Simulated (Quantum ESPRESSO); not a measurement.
**SrCl2 (Fm-3m): phonons by level of theory**

Wanted: the same phonon run on SrCl2 (Fm-3m) at several levels.

Main program and level: Quantum ESPRESSO 7.5; DFT LDA, scalar-relativistic, plane waves, PseudoDojo norm-conserving pseudopotentials.

This is a report of a sequence of runs, with most program output left out.

### Step 1. Starting point

The structure is cubic, space group Fm-3m (No. 225). Conventional cell: a = 6.977 Å, b = 6.977 Å, c = 6.977 Å, α = 90.00°, β = 90.00°, γ = 90.00°. Nearest to Sr lie 8 Cl at 3.02 Å. Nearest to Cl lie 4 Sr at 3.02 Å. Farther neighbours and most contacts between anions are not listed.

Coordinates:

```cif
data_structure
_symmetry_space_group_name_H-M 'P 1'
_symmetry_Int_Tables_number 1
_cell_length_a 4.9333
_cell_length_b 4.9333
_cell_length_c 4.9333
_cell_angle_alpha 60.000
_cell_angle_beta 60.000
_cell_angle_gamma 60.000
_cell_volume 84.90
loop_
_atom_site_label
_atom_site_type_symbol
_atom_site_fract_x
_atom_site_fract_y
_atom_site_fract_z
_atom_site_occupancy
Sr1 Sr 0.00000 0.00000 0.00000 1
Cl2 Cl 0.25000 0.25000 0.25000 1
Cl3 Cl 0.75000 0.75000 0.75000 1
```

### Step 2. A probe with smearing

A cheap run with smearing and empty bands tells whether the crystal has a gap, which decides between fixed occupations and smearing later on.

probe.in reads:

```
 &control
    calculation='scf',
    prefix='x',
    outdir='./tmp',
    pseudo_dir='./pseudo',
    tprnfor=.true.,
    tstress=.true.,
    verbosity='high',
 /
 &system
    ibrav=0,
    nat=3,
    ntyp=2,
    ecutwfc=68.0,
    occupations='smearing',
    smearing='gaussian',
    degauss=0.01,
 /
 &electrons
    conv_thr=1.0d-07,
    mixing_beta=0.7,
    electron_maxstep=100,
 /
ATOMIC_SPECIES
 Sr     87.6200  Sr.upf
 Cl     35.4500  Cl.upf
CELL_PARAMETERS angstrom
     0.000000000    3.488350000    3.488350000
     3.488350000    0.000000000    3.488350000
     3.488350000    3.488350000    0.000000000
ATOMIC_POSITIONS crystal
 Sr     0.000000000   0.000000000   0.000000000
 Cl     0.250000000   0.250000000   0.250000000
 Cl     0.750000000   0.750000000   0.750000000
K_POINTS automatic
 4 4 4 0 0 0
```

Launch:

```
OMP_NUM_THREADS=1 mpirun -n 4 pw.x -nk 4 -in probe.in > probe.out
```

Run time: 8.1 s. Hardware: 4 MPI ranks of Intel Xeon at 2.50GHz (Skylake/Cascade Lake), shared host; 31 s of CPU time.

Read from the output:

- volume per atom: 28.30 Å³
- pressure: -2.876 GPa
- gap on the k-mesh: 4.881 eV

A gap of 4.9 eV opens on this mesh, so the crystal is taken as an insulator; the start stands at -2.9 GPa.

### Step 3. Relaxing the cell and atoms

The relaxation runs at a cutoff a fifth above that of the response, since stress converges more slowly with the basis than frequencies do. Forces and stress are brought to rest with tight thresholds.

relax.in reads:

```
 &control
    calculation='vc-relax',
    prefix='x',
    outdir='./tmp',
    pseudo_dir='./pseudo',
    tprnfor=.true.,
    tstress=.true.,
    forc_conv_thr=2.0d-05,
    etot_conv_thr=1.0d-07,
    nstep=40,
 /
 &system
    ibrav=0,
    nat=3,
    ntyp=2,
    ecutwfc=82,
    occupations='fixed',
    nbnd=14,
 /
 &electrons
    conv_thr=1.0d-11,
    mixing_beta=0.7,
    electron_maxstep=100,
 /
 &ions
 /
 &cell
    press_conv_thr=0.2,
 /
ATOMIC_SPECIES
 Sr     87.6200  Sr.upf
 Cl     35.4500  Cl.upf
CELL_PARAMETERS angstrom
     0.000000000    3.488350000    3.488350000
     3.488350000    0.000000000    3.488350000
     3.488350000    3.488350000    0.000000000
ATOMIC_POSITIONS crystal
 Sr     0.000000000   0.000000000   0.000000000
 Cl     0.250000000   0.250000000   0.250000000
 Cl     0.750000000   0.750000000   0.750000000
K_POINTS automatic
 6 6 6 0 0 0
```

Launch:

```
OMP_NUM_THREADS=1 mpirun -n 4 pw.x -nk 4 -in relax.in > relax.out
```

Elapsed: 1.8 min, on 4 MPI ranks.

Step by step:

```
step  energy less that of the first step (eV)  largest force (eV/Å)  pressure (GPa)  volume (Å³)
   1                                   0.0000                0.0000           -2.87        84.90
   2                                  -0.0203                0.0000           -2.40        83.66
   3                                  -0.0435                0.0000           -1.64        81.83
   4                                  -0.0603                0.0000           -0.31        79.14
   5                                  -0.0608                0.0000            0.02        78.53
   6                                  -0.0608                0.0000            0.00        78.57
   7                                  -0.0608                0.0000            0.00        78.57
   8                                  -0.0607                0.0000            0.00        78.57
```

| conventional cell, symmetrised | before | after | change |
| --- | --- | --- | --- |
| a (Å) | 6.977 | 6.799 | -2.5 % |
| b (Å) | 6.977 | 6.799 | -2.5 % |
| c (Å) | 6.977 | 6.799 | -2.5 % |
| volume (Å³/atom) | 28.30 | 26.19 | -7.5 % |

The relaxed structure:

```
CELL_PARAMETERS angstrom
0.00000 3.39944 3.39944
3.39944 0.00000 3.39944
3.39944 3.39944 0.00000
ATOMIC_POSITIONS crystal
Sr 0.00000 0.00000 0.00000
Cl 0.25000 0.25000 0.25000
Cl 0.75000 0.75000 0.75000
```

The last row of the table of steps is pw.x's closing run on a basis chosen anew for the final cell, so its energy can jump.

Read from the output:

* volume per atom: 26.19 Å³
* pressure: -0.001 GPa
* gap on the k-mesh: 5.103 eV

The volume changes by -7.5 % from the cell with which this run began.

### Step 4. Ground state

The response is built on this ground state, so it is converged far tighter than an energy would need. With a gap, occupations are fixed, which also allows the response to an electric field.

scf.in reads:

```
 &control
    calculation='scf',
    prefix='x',
    outdir='./tmp',
    pseudo_dir='./pseudo',
    tprnfor=.true.,
    tstress=.true.,
 /
 &system
    ibrav=0,
    nat=3,
    ntyp=2,
    ecutwfc=68.0,
    occupations='fixed',
    nbnd=14,
 /
 &electrons
    conv_thr=1.0d-12,
    mixing_beta=0.7,
    electron_maxstep=100,
 /
ATOMIC_SPECIES
 Sr     87.6200  Sr.upf
 Cl     35.4500  Cl.upf
CELL_PARAMETERS angstrom
     0.000000000    3.399443862    3.399443862
     3.399443862    0.000000000    3.399443862
     3.399443862    3.399443862    0.000000000
ATOMIC_POSITIONS crystal
 Sr     0.000000000   0.000000000   0.000000000
 Cl     0.250000000   0.250000000   0.250000000
 Cl     0.750000000   0.750000000   0.750000000
K_POINTS automatic
 6 6 6 0 0 0
```

Launch:

```
OMP_NUM_THREADS=1 mpirun -n 4 pw.x -nk 4 -in scf.in > scf.out
```

It took 15 s on 4 MPI ranks.

Numbers from this step:

* pressure: -0.003000 GPa

The cell stands at -0.0030 GPa, close enough for phonons.

### Step 5. Linear response at Γ

At q = 0 one unit cell holds all displacements; symmetry groups them into irreducible representations that are solved one by one. The response to a field gives ε∞ and the Born charges, which polar modes need.

ph.in reads:

```
phonons
 &inputph
    prefix='x',
    outdir='./tmp',
    fildyn='g.dyn',
    tr2_ph=1.0d-18,
    epsil=.true.,
 /
0.000000000000 0.000000000000 0.000000000000
```

Launch:

```
OMP_NUM_THREADS=1 mpirun -n 4 ph.x -nk 4 -in ph.in > ph.out
```

Elapsed: 5.1 min, on 4 MPI ranks; 21 min of CPU time.

Read from the output:

```yaml
miss_of_the_charge_sum_rule: 0.001650 e
largest_acoustic_frequency_at_the_zone_centre_before_the_sum_rule: 0.38 cm⁻¹
highest_optical_zone_centre_mode_no_lo_to_term: 191.6 cm⁻¹
lowest_optical_zone_centre_mode: 155.4 cm⁻¹
mean_high_frequency_dielectric_constant: 3.132
largest_born_charge_in_size_third_of_the_trace: 2.489 e
```

Born charge (rows field, columns displacement), before the sum rule (e), principal values of the symmetric part by kind of site:

```csv
atom,atoms with these values,low,middle,high,mean
Sr1,1,2.49,2.49,2.49,2.49
Cl2,2,-1.25,-1.25,-1.25,-1.25
```

In full for Cl2:

```
-1.25  0.00  0.00
 0.00 -1.25  0.00
 0.00  0.00 -1.25
```

High-frequency dielectric tensor:

```
3.13 0.00 0.00
0.00 3.13 0.00
0.00 0.00 3.13
```

The acoustic modes at Γ come out as far as 0.4 cm⁻¹ from zero, where they should vanish, a small numerical error; the Born charges miss their sum rule by 0.0016 e, which is good.

### Step 6. Zone-centre analysis

A rigid shift of the crystal must cost nothing, but grids and finite bases break this; the acoustic sum rule is imposed before the matrix is diagonalised again. With Born charges the intensities follow, and the static dielectric tensor.

dynmat.in reads:

```
 &input
    fildyn='g.dyn',
    asr='simple',
    fileig='dynmat.eig',
    lperm=.true.,
 /
```

Launch:

```
dynmat.x -in dynmat.in > dynmat.out
```

Run time: 0.65 s. Hardware: 1 thread.

Read from the output:

* mean static dielectric constant: 7.233

Unit eigenvectors of the mass-weighted matrix after the sum rule; no LO-TO term. The modes at Γ (shares of kinetic energy by element, %):

```
mode  frequency (cm⁻¹)  symmetry  Sr %  Cl %
   1               0.0  acoustic    55    45
   2               0.0  acoustic    55    45
   3               0.0  acoustic    55    45
   4             155.4       T1u    45    55
   5             155.4       T1u    45    55
   6             155.4       T1u    45    55
   7             191.6       T2g     0   100
   8             191.6       T2g     0   100
   9             191.6       T2g     0   100
```

Displacements in mode 4 (155.4 cm⁻¹), the largest set to 1:
```
Sr1  0.02  0.67  0.81
Cl2 -0.03 -0.83 -1.00
Cl3 -0.03 -0.83 -1.00
```

Displacements in mode 8 (191.6 cm⁻¹), the largest set to 1:
```
Sr1  0.00  0.00  0.00
Cl2 -0.19 -0.18  1.00
Cl3  0.19  0.18 -1.00
```

Degenerate modes summed, no LO-TO term. Infrared lines, with heights relative to the strongest:

```csv
position (cm⁻¹),lines merged,label,"IR intensity, relative"
155,3,T1u,100
192,3,T2g,0.0
```

Static dielectric tensor (ions relaxed, fixed cell):

```
7.23 0.00 0.00
0.00 7.23 0.00
0.00 0.00 7.23
```

The rule moves no optical mode by more than 0.1 cm⁻¹.

### Step 7. The LO-TO splitting (1 0 0)

A longitudinal polar mode sets up a macroscopic field that stiffens it; the term hangs on the direction from which q goes to zero.

dynmat.in reads:

```
 &input
    fildyn='g.dyn',
    asr='simple',
    fileig='dynmat.eig',
    q(1)=1.0,
    q(2)=0.0,
    q(3)=0.0,
 /
```

Launch:

```
dynmat.x -in dynmat.in > dynmat.out
```

Run time: 0.66 s. Hardware: 1 thread.

Numbers from this step:

```yaml
highest_mode_moved_by_the_lo_to_term: 236.1 cm⁻¹
```

Zone-centre frequencies as printed; negative means imaginary. Modes:

```
mode  frequency (cm⁻¹)
   1                 0
   2                 0
   3                 0
   4             155.4
   5             155.4
   6             191.6
   7             191.6
   8             191.6
   9             236.1
```

The field moves one mode, from 155 to 236 cm⁻¹; the others stay.

### Step 8. Relaxation, PBE, PseudoDojo NC

Each level has its own equilibrium cell, and frequencies belong to that cell.

The potential files change with the level, under the same file names as before.

This step: DFT PBE, scalar-relativistic, plane waves, PseudoDojo norm-conserving pseudopotentials (Quantum ESPRESSO 7.5).

Edit relax.in of step 3 so:

```diff
@@ -33,5 +33,5 @@
 CELL_PARAMETERS angstrom
-     0.000000000    3.488350000    3.488350000
-     3.488350000    0.000000000    3.488350000
-     3.488350000    3.488350000    0.000000000
+     0.000000000    3.399443862    3.399443862
+     3.399443862    0.000000000    3.399443862
+     3.399443862    3.399443862    0.000000000
 ATOMIC_POSITIONS crystal
```

Launch:

```
OMP_NUM_THREADS=1 mpirun -n 4 pw.x -nk 4 -in relax.in > relax.out
```

Wall time 2.2 min (4 MPI ranks).

The steps of the relaxation:

```
step  energy less that of the first step (eV)  largest force (eV/Å)  pressure (GPa)  volume (Å³)
   1                                   0.0000                0.0000            4.44        78.57
   2                                  -0.0432                0.0000            3.31        80.36
   3                                  -0.0775                0.0000            2.19        82.37
   4                                  -0.1049                0.0000            0.73        85.43
   5                                  -0.1089                0.0000            0.07        87.05
   6                                  -0.1089                0.0000            0.00        87.21
   7                                  -0.1089                0.0000            0.00        87.21
   8                                  -0.1091                0.0000            0.00        87.21
```

| conventional cell, symmetrised | before | after | change |
| --- | --- | --- | --- |
| a (Å) | 6.799 | 7.040 | +3.5 % |
| b (Å) | 6.799 | 7.040 | +3.5 % |
| c (Å) | 6.799 | 7.040 | +3.5 % |
| volume (Å³/atom) | 26.19 | 29.07 | +11.0 % |

Final coordinates:

```
Sr Cl
1.0
     0.00000    3.51981    3.51981
     3.51981    0.00000    3.51981
     3.51981    3.51981    0.00000
Sr Cl
1 2
Direct
  0.00000 0.00000 0.00000
  0.25000 0.25000 0.25000
  0.75000 0.75000 0.75000
```

This step gave:

| Item | Value |
| --- | --- |
| volume per atom | 29.07 Å³ |
| pressure | -0.001 GPa |
| gap on the k-mesh | 5.238 eV |

The volume changes by +11.0 % from the cell with which this run began.

### Step 9. Self-consistent run for the response, PBE, PseudoDojo NC

Edit scf.in of step 4 so:

```diff
@@ -25,5 +25,5 @@
 CELL_PARAMETERS angstrom
-     0.000000000    3.399443862    3.399443862
-     3.399443862    0.000000000    3.399443862
-     3.399443862    3.399443862    0.000000000
+     0.000000000    3.519811289    3.519811289
+     3.519811289    0.000000000    3.519811289
+     3.519811289    3.519811289    0.000000000
 ATOMIC_POSITIONS crystal
```

Launch:

```
OMP_NUM_THREADS=1 mpirun -n 4 pw.x -nk 4 -in scf.in > scf.out
```

Run time: 20 s. Hardware: 4 MPI ranks; 77 s of CPU time.

Numbers from this step:

```yaml
pressure: -0.002 GPa
```

### Step 10. Linear response at Γ, PBE, PseudoDojo NC

It starts from a fresh copy of the ground state of step 9.

ph.in is that of step 5.

Launch:

```
OMP_NUM_THREADS=1 mpirun -n 4 ph.x -nk 4 -in ph.in > ph.out
```

Run time: 7 min. Hardware: 4 MPI ranks.

This step gave:

```yaml
miss_of_the_charge_sum_rule: 0.001540 e
largest_acoustic_frequency_at_the_zone_centre_before_the_sum_rule: -2.04 cm⁻¹
highest_optical_zone_centre_mode_no_lo_to_term: 171.0 cm⁻¹
lowest_optical_zone_centre_mode: 125.9 cm⁻¹
mean_high_frequency_dielectric_constant: 2.880
largest_born_charge_in_size_third_of_the_trace: 2.497 e
```

Born charge (rows field, columns displacement), before the sum rule (e), principal values of the symmetric part by kind of site:

| atom | atoms with these values | low | middle | high | mean |
| --- | --- | --- | --- | --- | --- |
| Sr1 | 1 | 2.50 | 2.50 | 2.50 | 2.50 |
| Cl2 | 2 | -1.25 | -1.25 | -1.25 | -1.25 |

In full for Cl2:

```
-1.25  0.00  0.00
 0.00 -1.25  0.00
 0.00  0.00 -1.25
```

The acoustic modes at Γ come out as far as 2.0 cm⁻¹ from zero, where they should vanish, a small numerical error; the Born charges miss their sum rule by 0.0015 e, which is good.

### Step 11. Modes with the sum rule, PBE, PseudoDojo NC

dynmat.in reads:

```
 &input
    fildyn='g.dyn',
    asr='simple',
    fileig='dynmat.eig',
    lperm=.true.,
 /
```

Launch:

```
dynmat.x -in dynmat.in > dynmat.out
```

The job ended after 0.73 s (1 thread).

This step gave:

```yaml
mean_static_dielectric_constant: 8.548
```

Unit eigenvectors of the mass-weighted matrix after the sum rule; no LO-TO term. The modes at Γ (shares of kinetic energy by element, %):

```
mode  frequency (cm⁻¹)  symmetry  Sr %  Cl %
   1               0.0  acoustic    55    45
   2               0.0  acoustic    55    45
   3               0.0  acoustic    55    45
   4             125.9       T1u    45    55
   5             125.9       T1u    45    55
   6             125.9       T1u    45    55
   7             171.0       T2g     0   100
   8             171.0       T2g     0   100
   9             171.0       T2g     0   100
```

Displacements in mode 6 (125.9 cm⁻¹), the largest set to 1:
```
Sr1 -0.29  0.25  0.81
Cl2  0.36 -0.31 -1.00
Cl3  0.36 -0.31 -1.00
```

Displacements in mode 9 (171.0 cm⁻¹), the largest set to 1:
```
Sr1  0.00  0.00  0.00
Cl2  0.33  1.00  0.03
Cl3 -0.33 -1.00 -0.03
```

With PBE and PseudoDojo NC the highest optical mode lies at 171 cm⁻¹, -10.7 % from the first level, in a cell 11.0 % larger.

### Step 12. A frozen mode, PBE, PseudoDojo NC

The atoms are moved along one mode, by 0.015 Å at most in any Cartesian component, and the restoring forces give its frequency without the response code: a check of the response kernel of this functional.

frozen.in reads:

```
 &control
    calculation='scf',
    prefix='x',
    outdir='./tmp',
    pseudo_dir='./pseudo',
    tprnfor=.true.,
 /
 &system
    ibrav=0,
    nat=3,
    ntyp=2,
    ecutwfc=68.0,
    occupations='fixed',
    nbnd=14,
 /
 &electrons
    conv_thr=1.0d-11,
    mixing_beta=0.7,
    electron_maxstep=100,
 /
ATOMIC_SPECIES
 Sr     87.6200  Sr.upf
 Cl     35.4500  Cl.upf
CELL_PARAMETERS angstrom
     0.000000000    3.519811289    3.519811289
     3.519811289    0.000000000    3.519811289
     3.519811289    3.519811289    0.000000000
ATOMIC_POSITIONS crystal
 Sr     0.000000000   0.000000000   0.000000000
 Cl     0.251496185   0.248619832   0.252765407
 Cl     0.748503815   0.751380168   0.747234593
K_POINTS automatic
 6 6 6 0 0 0
```

Launch:

```
OMP_NUM_THREADS=1 mpirun -n 4 pw.x -nk 4 -in frozen.in > frozen.out
```

Run time: 1.8 min. Hardware: 4 MPI ranks.

Numbers from this step:

```yaml
gap_on_the_k_mesh: 5.237 eV
frequency_from_the_forces: 171 cm⁻¹
frequency_from_linear_response: 171 cm⁻¹
```

The forces give 171.0 cm⁻¹ against 171.0 cm⁻¹ from linear response after the sum rule.

### Step 13. A frozen mode, PBE, PseudoDojo NC

Edit frozen.in of step 12 so:

```diff
@@ -28,5 +28,5 @@
 ATOMIC_POSITIONS crystal
- Sr     0.000000000   0.000000000   0.000000000
- Cl     0.251496185   0.248619832   0.252765407
- Cl     0.748503815   0.751380168   0.747234593
+ Sr     0.000038386   0.000156054   0.003292207
+ Cl     0.249952624   0.249807112   0.245931296
+ Cl     0.749952624   0.749807112   0.745931296
 K_POINTS automatic
```

It took 98 s on 4 MPI ranks; 6.5 min of CPU time.

Numbers from this step:

```yaml
frequency_from_the_forces: 126.1 cm⁻¹
frequency_from_linear_response: 125.9 cm⁻¹
```

The forces give 126.1 cm⁻¹ against 125.9 cm⁻¹ from linear response after the sum rule.

### Step 14. Modes along a direction of q (0 0 1)

dynmat.in reads:

```
 &input
    fildyn='g.dyn',
    asr='simple',
    fileig='dynmat.eig',
    q(1)=0.0,
    q(2)=0.0,
    q(3)=1.0,
 /
```

Launch:

```
dynmat.x -in dynmat.in > dynmat.out
```

The job ended after 0.71 s (1 thread).

Read from the output:

```yaml
highest_mode_moved_by_the_lo_to_term: 216.8 cm⁻¹
```

Zone-centre frequencies as printed; negative means imaginary. Modes:

| mode | frequency (cm⁻¹) |
| --- | --- |
| 1 | 0 |
| 2 | 0 |
| 3 | 0 |
| 4 | 125.9 |
| 5 | 125.9 |
| 6 | 171 |
| 7 | 171 |
| 8 | 171 |
| 9 | 216.8 |

The field moves one mode, from 126 to 217 cm⁻¹; the others stay.

### Step 15. Relaxing the cell and atoms, PBEsol, PseudoDojo NC

The potential files change with the level, under the same file names as before.

This step: DFT PBEsol, scalar-relativistic, plane waves, PseudoDojo norm-conserving pseudopotentials (Quantum ESPRESSO 7.5).

relax.in is that of step 8.

Launch:

```
OMP_NUM_THREADS=1 mpirun -n 4 pw.x -nk 4 -in relax.in > relax.out
```

Wall time 2 min (4 MPI ranks).

The steps of the relaxation:

```
step  energy less that of the first step (eV)  largest force (eV/Å)  pressure (GPa)  volume (Å³)
   1                                   0.0000                0.0000            2.00        78.57
   2                                  -0.0088                0.0000            1.53        79.37
   3                                  -0.0160                0.0000            1.04        80.26
   4                                  -0.0218                0.0000            0.35        81.61
   5                                  -0.0226                0.0000            0.02        82.32
   6                                  -0.0226                0.0000            0.00        82.36
   7                                  -0.0226                0.0000            0.00        82.36
   8                                  -0.0227                0.0000            0.00        82.36
```

| conventional cell, symmetrised | before | after | change |
| --- | --- | --- | --- |
| a (Å) | 6.799 | 6.906 | +1.6 % |
| b (Å) | 6.799 | 6.906 | +1.6 % |
| c (Å) | 6.799 | 6.906 | +1.6 % |
| volume (Å³/atom) | 26.19 | 27.45 | +4.8 % |

The relaxed structure:

```
CELL_PARAMETERS angstrom
0.00000 3.45323 3.45323
3.45323 0.00000 3.45323
3.45323 3.45323 0.00000
ATOMIC_POSITIONS crystal
Sr 0.00000 0.00000 0.00000
Cl 0.25000 0.25000 0.25000
Cl 0.75000 0.75000 0.75000
```

Read from the output:

```yaml
volume_per_atom: 27.45 Å³
pressure: 0 GPa
gap_on_the_k_mesh: 5.256 eV
```

The volume changes by +4.8 % from the cell with which this run began.

[end of part 1 of 2]

[Host names and launcher messages were left out of these logs when they were recorded.]

[Logs are printed without paths, hosts, clocks, repeated set-up lines and the standing remarks that a program may print on its own settings, such as how far it seeks lower states.]

[Hosts, paths, dates, database ids (printed as entryN), source tags and the programs' standing remarks are cut or masked in the printed files.]
